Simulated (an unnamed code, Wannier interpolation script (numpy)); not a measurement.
# TePb: cost and accuracy of the Hall conductivities, part 2 of 2

Cheaper and tighter settings are run for TePb. Which results move, and what do they cost?

unnamed code; LDA, plane waves, spinors with spin–orbit coupling; Wannier interpolation.

So far. Step 8 (Self-consistent run, the unnamed code): The run, held to time reversal, converged; its Fermi energy lies at 8.38 eV on this program's zero. Step 8 (Self-consistent run, the unnamed code): Against the run before, the free energy moves by -1.5 meV an atom.

## 9. The Wannier set

Level of this step: LDA plane-wave DFT on spinors with spin-orbit coupling, PAW potentials; Wannier functions (unnamed code).

The Wannier step is made anew for this run.

Trial orbitals: Te 5s, Te 5p, Pb 6s and Pb 6p (16 spinor functions). The windows are counted from 8.34 eV, midway between the highest filled and the lowest empty state of the run before: outer to 11.1 eV above it, frozen to 1.4 eV.

input.yaml reads:

```yaml
crystal:
  lattice:
    - [0.0, 3.231, 3.231]
    - [3.231, 0.0, 3.231]
    - [3.231, 3.231, 0.0]
  atoms:
    - { symbol: Te, position: [0.5, 0.5, 0.5] }
    - { symbol: Pb, position: [0.0, 0.0, 0.0] }
kpoints:
  mp_grid: { grid: [7, 7, 7] }
scf:
  occupations: { method: fermi_dirac, width: 0.05 }
  n_extra_bands: 8
  max_iter: 120
hamiltonian:
  xc: lda
magnetization:
  noncollinear: true
  spin_orbit: true
checkpoint:
  read: ck
output:
  wannier:
    kmesh: [5, 5, 5]
    projections:
      - { species: Te, l: s, shell: 5 }
      - { species: Te, l: p, shell: 5 }
      - { species: Pb, l: s, shell: 6 }
      - { species: Pb, l: p, shell: 6 }
    seedname: w
    disentanglement: { window: [-3.88, 19.4], frozen_window: [-3.88, 9.73] }
```

Run with:

```console
$ dft run input.yaml --threads 4 --pin off --max-ram 9216MiB --backend cpu --events-out ev --progress --plain --runs-dir out
```

Numbers of over 12 decimals in the logs are rounded to 6 here.

The log of the run:

```text
[...]
Crystal: 2 atoms, lattice volume = 67.459 Å³
Basis set: ecut = 420 eV, 1363 PW (Γ)
Bands: 38, of which v1, the nominal top of the filled ones, is band 30 counted from 1 (29 counted from 0)
Symmetry: 48 space group operations + 48 with time reversal
[...]
k-points: 20 of 343
Projection manifold: j_resolved (fully-relativistic pseudo-atomic orbitals)
[...]
k-point 0: bands = [... 26 lower, 7.3257, 7.3257, 7.3257, 7.3257, 10.8238, 10.8238, 12.9838, 12.9838, ... 4 higher]
  k-point 1: bands = [... 26 lower, 7.3664, 7.3664, 7.5286, 7.5286, 10.2659, 10.2659, 11.9459, 11.9459, ... 4 higher]
  k-point 2: bands = [... 26 lower, 7.4973, 7.4973, 7.9182, 7.9182, 9.2559, 9.2559, 10.5969, 10.5969, ... 4 higher]
  k-point 19: bands = [... 26 lower, 4.9724, 4.9724, 7.6383, 7.6383, 10.0281, 10.0281, 12.9872, 12.9872, ... 4 higher]
[key lines of the parts left out:]
SCF converged after 3 iterations
Magnetization: |M| = 0.0000 μB,  M = (+0.0000, +0.0000, +0.0000) μB
Free energy (F): -18469.598033 eV
Fermi energy:    8.379099 eV
```

The job ended after 11 s (4 threads of AMD EPYC 7R13 (Zen 3), shared host; peak memory 0.92 GiB; 35 s of CPU time).

The run warns that some states missed the solver's threshold; the test on the path below shows whether that reached the model.

The run wrote the overlaps, projections and energies for the next step.

## 10. Interpolation on dense meshes

The script again builds its own model from the overlaps and sums it.

berry.in reads:

```
seed = w
model = projections
fermi_energy = 8.33581
temperature = 300
threads = 4
meshes = 25 25 25  55 55 55  85 85 85
reduce_mesh = true
outer_window = -3.88 16.48
frozen_window = -3.88 10.20
subspace_iterations = 15
spread_steps = 150
start = atomic
broadening = 0.2
bands_file = bands.tsv
path = 0 0 0  0.5 0 0.5  0.625 0.25 0.625  0.375 0.375 0.75  0 0 0  0.5 0.5 0.5
check_window = 1.58
```

Run with:

```console
$ python berry.py berry.in
```

The log of the run:

```text
Wannier interpolation of Berry-phase quantities

 bands 50, functions 16, k-points 125 (5 5 5), neighbours 8
 states in the outer window: 18 to 26; frozen: 10 to 14
 subspace: Omega_I = 28.5397 A^2 after 14 iterations; least singular value of the projections 5.20e-01; spread descent 16 steps; share on the trial orbitals 0.9987
 total spread 39.7667 A^2
   n      centre (A)                     spread (A^2)
   1    3.2310    3.2310    3.2310     1.3881
   2    3.2310    3.2310    3.2310     1.3881
   3    3.2310    3.2310    3.2310     2.3738
   4    3.2310    3.2310    3.2310     2.3738
   5    3.2310    3.2310    3.2310     2.3738
   6    3.2310    3.2310    3.2310     2.3738
[...]
sums are averaged over 96 operations of the point group (48 with time reversal)

 bands on the path within 1.58 eV of the Fermi level: miss against the run's own, r.m.s. 14.0 meV, largest 57 meV (456 levels)
 model ready after 2 s

 anomalous Hall conductivity at the Fermi level (S/cm)
   mesh            T = 0: yz          zx          xy    |  T: yz          zx          xy       seconds   points summed
   25   25   25          0.0         0.0         0.0  |         0.0         0.0         0.0       2.2     15625
   55   55   55          0.0         0.0         0.0  |         0.0         0.0         0.0       1.0      7000
   85   85   85          0.0         0.0         0.0  |         0.0         0.0         0.0       2.5     20625
 mesh 25 25 25: spin Hall z:xy x:yz y:zx     194.3     194.3     194.3; orbital     -16.7     -16.7     -16.7; Nernst   0.000   0.000   0.000
 mesh 55 55 55: spin Hall z:xy x:yz y:zx     200.0     200.0     200.0; orbital     -20.6     -20.6     -20.6; Nernst   0.000   0.000   0.000
 mesh 85 85 85: spin Hall z:xy x:yz y:zx     198.0     198.0     198.0; orbital     -19.3     -19.3     -19.3; Nernst   0.000   0.000   0.000
 largest part removed by the averaging on the shifted mesh 25 25 25 (noise of model and mesh): ahc 0, shc 7, ohc 10

 at the Fermi level, T = 300 K: states below 10.000, density of states 0.013 /eV a cell
[...]
plasma energies xx yy zz (eV):    0.235    0.235    0.235
[...]
spin Hall conductivity ((hbar/e) S/cm); rows current, columns field
   x         0.0        0.0        0.0
             0.0        0.0      198.0
             0.0     -198.0        0.0
   y         0.0        0.0     -198.0
             0.0        0.0        0.0
           198.0        0.0        0.0
   z         0.0      198.0        0.0
          -198.0        0.0        0.0
             0.0        0.0        0.0
 orbital (atom-centred) Hall conductivity ((hbar/e) S/cm); rows current, columns field
   x         0.0        0.0        0.0
             0.0        0.0      -19.3
             0.0       19.3        0.0
   y         0.0        0.0       19.3
             0.0        0.0        0.0
           -19.3        0.0        0.0
   z         0.0      -19.3        0.0
            19.3        0.0        0.0
             0.0        0.0        0.0
[...]
done after 8 s
```

Run time: 8.5 s. Hardware: 4 threads; peak memory 0.24 GiB.

The model follows the run's bands within 1.58 eV of the Fermi energy to 14 meV r.m.s. and 57 meV at worst, inside the 50 and 400 meV that were set as limits.

On the meshes from coarse to fine the spin Hall component z:xy at 300 K reads 194, 200 and 198 (hbar/e) S/cm. The last step changes it by about 1 %, so at the Fermi energy the sum has settled for this model.

## 11. Side by side

| run | spin Hall conductivity ((hbar/e) S/cm) | miss along the path near the Fermi energy, r.m.s. (eV) | core-minutes |
| --- | --- | --- | --- |
| 420 eV, SCF 6×6×6, Wannier 4×4×4 | 205 | 0.0194 | 1.4 |
| 420 eV, SCF 7×7×7, Wannier 5×5×5 | 198 | 0.0140 | 1.7 |

The runs together, line z:xy. Spin Hall conductivity, z:xy against shift of the Fermi energy, zero at the neutral filling; values in (hbar/e) S/cm:

| shift of the Fermi energy (eV) | 420 eV, SCF 6×6×6, Wannier 4×4×4 | 420 eV, SCF 7×7×7, Wannier 5×5×5 |
| --- | --- | --- |
| -1.50 | 433 | 432 |
| -1.40 | 448 | 443 |
| -1.30 | 457 | 451 |
| -1.20 | 463 | 457 |
| -1.10 | 468 | 462 |
| -1.00 | 436 | 426 |
| -0.90 | 427 | 406 |
| -0.80 | 438 | 414 |
| -0.65 | 423 | 401 |
| -0.55 | 401 | 381 |
| -0.45 | 373 | 358 |
| -0.35 | 323 | 318 |
| -0.25 | 260 | 261 |
| -0.15 | 206 | 202 |
| -0.05 | 206 | 196 |
| 0.00 | 205 | 198 |
| 0.05 | 201 | 196 |
| 0.15 | 164 | 165 |
| 0.25 | 132 | 132 |
| 0.35 | 120 | 120 |
| 0.45 | 123 | 123 |
| 0.55 | 135 | 135 |
| 0.65 | 155 | 156 |
| 0.80 | 193 | 194 |
| 0.90 | 208 | 207 |
| 1.00 | 216 | 213 |
| 1.10 | 218 | 213 |
| 1.20 | 216 | 209 |
| 1.30 | 214 | 204 |
| 1.40 | 216 | 201 |
| 1.50 | 219 | 202 |

## 12. Results

| Item | Value |
| --- | --- |
| spin Hall conductivity z:xy, 420 eV, SCF 6×6×6, Wannier 4×4×4 | 205 (hbar/e) S/cm |
| spin Hall conductivity z:xy, 420 eV, SCF 7×7×7, Wannier 5×5×5 | 198 (hbar/e) S/cm |

In words: Runs whose values don't stand are left out. From the first to the last of the runs compared the spin Hall conductivity goes from 205 to 198 (hbar/e) S/cm, at 1.2 times the cost; the last two runs agree within 4 %. Only the intrinsic part is computed; wherever there are carriers, scattering adds side-jump and skew parts of either sign.

[Logs and program files are shortened in this print: banners, set-up blocks, solver, clock and traceback lines can be left out without a mark of their own.]

[Logs are printed without paths, hosts, clocks, repeated set-up lines and the standing remarks that a program may print on its own settings, such as how far it seeks lower states.]

[Hosts, paths, dates, database ids (printed as entryN), source tags and the programs' standing remarks are cut or masked in the printed files.]

[Where a cell is said to come from a database of computed structures, the database is the Materials Project.]

[Lattice constants of own cells that a recipe calls measured were typed without a cited source.]
